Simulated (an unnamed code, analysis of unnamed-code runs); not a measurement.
# H centre (neutral interstitial F) in CaF2: hyperfine coupling against experiment, part 2 of 2

Subject: H centre (neutral interstitial F) in CaF2. Wanted: its hyperfine coupling, in one set-up (PBE0 on PBE structures, 96-site cell, PBE lattice, 420 eV, k: 2x2x2 shifted 0.5 0.5 0.5 then the zone centre alone). The model is a cell of 96 host atoms with 1 F put in. The isotropic coupling follows from the spin density at the nucleus, the nuclear g-factor and the total spin. Exact exchange opens the gap, stiffens bonds and lessens the self-interaction error, at many times the cost.

unnamed code; PBE0 on PBE structures, 96-site cell, PBE lattice, 420 eV, k: 2x2x2 shifted 0.5 0.5 0.5 then the zone centre alone.

So far: The starting structure; Relaxation, charge 0.

### Step 2. Relaxation, charge 0 (continued)

Level of this step: plane-wave PAW DFT, PBE; relaxation of all atoms of a defect supercell (unnamed code).

Relaxation path:

```csv
step,energy less that of the first step (eV),largest force component (eV/Å)
1,0.0000,1.3187
2,-0.5174,0.6749
3,-0.7426,0.4018
4,-0.8198,0.1272
5,-0.8397,0.0379
6,-0.7936,0.2316
7,-0.8468,0.0164
```

Relaxation step 6 was tried and not accepted.

Forces are held to the 6 operations that the run works with; a distortion that breaks them can't arise in this run.

The atoms that moved most (Å):

```
atom      dx      dy      dz  length
 F97  -0.323  -0.323  -0.323   0.559
 F12  -0.255  -0.255  -0.255   0.441
  F6  -0.122   0.084   0.084   0.170
  F7   0.084  -0.122   0.084   0.170
  F8   0.084   0.084  -0.122   0.170
 F11   0.075  -0.056  -0.056   0.108
  F9  -0.056  -0.056   0.075   0.108
 F10  -0.056   0.075  -0.056   0.108
```

Neighbours of F97 at the end:

| atom | distance (Å) |
| --- | --- |
| F12 | 2.082 |
| F8 | 2.493 |
| F7 | 2.493 |
| F6 | 2.493 |
| F5 | 2.524 |
| F9 | 2.571 |
| F11 | 2.571 |
| F10 | 2.571 |

This step gave:

```
free energy                           : -110878.4911 eV
total moment                          : 1 μB
integral of the absolute spin density : 1.094 μB
spin contamination                    : 0.002026
```

The relaxation ends 8.7 meV an atom lower, with a largest force component of 0.016 eV/Å.

### Step 3. Contact spin densities

The relaxed structure is kept, and the final numbers are taken at the final level and k-points.

This step: plane-wave PAW DFT, PBE0; single point of a defect supercell on the structure relaxed with PBE.

point/input.yaml reads:

```yaml
crystal:
  lattice:
    - [11.02087041, 0.0, 0.0]
    - [0.0, 11.02087041, 0.0]
    - [0.0, 0.0, 11.02087041]
  atoms:
    - { symbol: Ca, position: [0.001021158, 0.001021158, 0.001021158] }
    - { symbol: Ca, position: [0.00172942, 0.253349696, 0.253349696] }
[... 3 atom lines left out ...]
    - { symbol: F, position: [0.113938697, 0.382622095, 0.382622095] }
    - { symbol: F, position: [0.382622095, 0.113938697, 0.382622095] }
    - { symbol: F, position: [0.382622095, 0.382622095, 0.113938697] }
[... 3 atom lines left out ...]
    - { symbol: F, position: [0.370235673, 0.370235673, 0.370235673] }
[... 3 atom lines left out ...]
    - { symbol: Ca, position: [0.245322742, 0.245322742, 0.499563167] }
[... 3 atom lines left out ...]
    - { symbol: F, position: [0.37557571, 0.37557571, 0.616385291] }
[... 6 atom lines left out ...]
    - { symbol: Ca, position: [0.245322742, 0.499563167, 0.245322742] }
[... 3 atom lines left out ...]
    - { symbol: F, position: [0.37557571, 0.616385291, 0.37557571] }
[... 18 atom lines left out ...]
    - { symbol: Ca, position: [0.499563167, 0.245322742, 0.245322742] }
[... 3 atom lines left out ...]
    - { symbol: F, position: [0.616385291, 0.37557571, 0.37557571] }
[... 30 atom lines left out ...]
    - { symbol: Ca, position: [0.504296754, 0.504296754, 0.504296754] }
[... 11 atom lines left out ...]
    - { symbol: F, position: [0.261146845, 0.261146845, 0.261146845] }
basis:
  ecutwfc: 420
  xc_grid: 2
hamiltonian:
  xc: pbe0
kpoints:
  mp_grid: { grid: [1, 1, 1] }
magnetization:
  spin_polarized: true
  initial_magnetization: 1
  spin_locking: { lock_magnetization: hard }
scf:
  occupations: { method: fermi_dirac, width: 0.01 }
  max_iter: 120
output:
  forces: true
  efg: {}
  eigenvalues: true
checkpoint:
  read: "../relax.run"
```

On the command line:

```bash
$ dft run input.yaml --threads 4 --pin off --max-ram 7536MiB --backend cpu --events-out ev --progress --plain --runs-dir out
```

Numbers of over 12 decimals in the logs are rounded to 6 here.

Output:

```text
[...]
Warning: checkpoint.read: hamiltonian.xc differs: saved pbe, current pbe0; the SCF iterates under this deck's functional from the saved state
[...]
Crystal: 97 atoms, lattice volume = 1338.590 Å³
Basis set: ecut = 420 eV, 26145 PW (Γ), exchange–correlation on 150×150×150 points (8 copies of the dense FFT grid, shifted against one another)
Bands: 485, of which v1, the nominal top of the filled ones, is band 388 counted from 1 (387 counted from 0)
Symmetry: 6 space group operations
[...]
k-points: 1
[...]
Starting moments: Σ|m| = 1 μB on 97 of 97 sites; this step starts from the density that it was given
[...]
iter 1 solved again at ethr=3.31e-5 eV; its pass at ethr=1.00e-1 eV (dr2=2.56e-1 eV) is discarded
[...]
atom  12  F  V_zz =   +14.535048   η = 0.0000   by run symmetry: allowed
[...]
atom  16  Ca V_zz =    -0.606672   η = 0.3279   by run symmetry: allowed
[...]
atom  27  Ca V_zz =    -0.606672   η = 0.3279   by run symmetry: allowed
[...]
atom  31  F  V_zz =    -0.287297   η = 0.6262   by run symmetry: allowed
[...]
atom  50  Ca V_zz =    -0.606672   η = 0.3279   by run symmetry: allowed
[...]
atom  54  F  V_zz =    -0.287297   η = 0.6262   by run symmetry: allowed
[...]
atom  97  F  V_zz =   +37.553150   η = 0.0000   by run symmetry: allowed
[...]
--- Band table (eV) ---
[...]
[key lines of the parts left out:]
Magnetization: 1.0000 μB (388.0000 up, 387.0000 down)
Free energy (F): -110910.688407 eV
Fermi energy:    2.790455 (↑ 6.132205, ↓ 2.787732) eV
```

The job ended after 24 min (4 threads of Arm Neoverse V2, shared host; peak memory 5.7 GiB).

Read from the output:

| Item | Value |
| --- | --- |
| free energy | -110910.6884 eV |
| total moment | 1 μB |
| integral of the absolute spin density | 1.139 μB |
| spin contamination | 0.005669 |

The largest moments in the atoms' spheres: F97 0.65, F12 0.28, F5 0.04, F10 0.00, F9 0.00, F11 0.00 μB.

Contact couplings A = (2/3) μ0 ge μB gN μN ρs / (2S h), for each element's most abundant magnetic isotope:

```
atom  isotope  distance from the centre (Å)  contact spin density (e/Å³)  A (MHz)
 F12      19F                          0.72                        0.546    340.3
 F97      19F                          1.37                        0.463    288.8
  F5      19F                          3.89                       0.0907     56.6
  F6      19F                          2.53                      -0.0139     -8.7
  F7      19F                          2.53                      -0.0139     -8.7
  F8      19F                          2.53                      -0.0139     -8.7
 F20      19F                          3.20                      0.00624      3.9
 F31      19F                          3.20                      0.00624      3.9
 F54      19F                          3.20                      0.00624      3.9
Ca16     43Ca                          2.29                      -0.0352      1.6
```

### Step 4. Summary of results

```
19F on the interstitial side, contact part : 288.8 MHz
19F on the lattice side, contact part      : 340.3 MHz
integral of the absolute spin density      : 1.14 μB
time of the whole chain                    : 47 min on 4 threads
```

In words: 19F on the interstitial side, contact part: computed 288.8 MHz, measured 644.6 MHz; 355.7 MHz (55 %) below the measurement. 19F on the lattice side, contact part: computed 340.3 MHz, measured 619.4 MHz; 279.1 MHz (45 %) below the measurement. Only the isotropic (Fermi contact) part is computed, with core polarisation; no vibrational averaging. Limits: the zone centre alone is a coarse sampling for this cell; the structure comes from another functional than the final numbers.

[Logs are printed without paths, hosts, clocks, repeated set-up lines and the standing remarks that a program may print on its own settings, such as how far it seeks lower states.]

[Hosts, paths, dates, database ids (printed as entryN), source tags and the programs' standing remarks are cut or masked in the printed files.]

[For some hosts the program warned that the k-mesh of the response run may be too coarse for force constants and the static dielectric constant; such warnings are not shown here.]
